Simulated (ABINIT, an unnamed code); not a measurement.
The system is BN, space group P6_3/mmc.

```cif
data_structure
_symmetry_space_group_name_H-M 'P 1'
_symmetry_Int_Tables_number 1
_cell_length_a 2.4891
_cell_length_b 2.4891
_cell_length_c 6.4880
_cell_angle_alpha 90.000
_cell_angle_beta 90.000
_cell_angle_gamma 120.000
_cell_volume 34.81
loop_
_atom_site_label
_atom_site_type_symbol
_atom_site_fract_x
_atom_site_fract_y
_atom_site_fract_z
_atom_site_occupancy
B1 B 0.33333 0.66667 0.25000 1
B2 B 0.66667 0.33333 0.75000 1
N3 N 0.33333 0.66667 0.75000 1
N4 N 0.66667 0.33333 0.25000 1
```

Method: DFT LDA, scalar-relativistic, plane waves, PseudoDojo norm-conserving pseudopotentials (ABINIT 10.8.3). Settings: cutoff 44 Ha, 9×9×4 k-mesh, ecutsm 3 Ha, nonlocal form spherical harmonics, fixed occupations, q point (0, 0, 0), field response on, strain response on, tolvrs 1.00e-10.

The database entry behind the starting cell differs from later determinations by our own check (about 0.3 % short, minor phase), so it need not match the best structure at ambient conditions.

**Question.** Predict the high-frequency dielectric tensor.

With one main axis (hexagonal system), two principal values must be equal and the third, along that axis, is free. The principal values of the high-frequency dielectric tensor are 2.84, 4.84 and 4.84.

High-frequency dielectric tensor:

```
4.84 0.00 0.00
0.00 4.84 0.00
0.00 0.00 2.84
```

Measured cost of this study's runs, whether or not they are used above (ABINIT, LDA, BN, 4 atoms, k-mesh 9×9×4, cutoff 44 Ha), all on 4 MPI ranks of Intel Xeon Platinum 8488C (Sapphire Rapids), shared host:

| run | wall time |
| --- | --- |
| single point | 7.7 s |
| zone-centre linear response | 4.2 min |

Each time is that of one step. Some steps read the files of earlier runs, which need not all be listed here.

[Host names and launcher messages were left out of these logs when they were recorded.]

[Logs are printed without paths, hosts, clocks, repeated set-up lines and the standing remarks that a program may print on its own settings, such as how far it seeks lower states.]

[Hosts, paths, dates, database ids (printed as entryN), source tags and the programs' standing remarks are cut or masked in the printed files.]
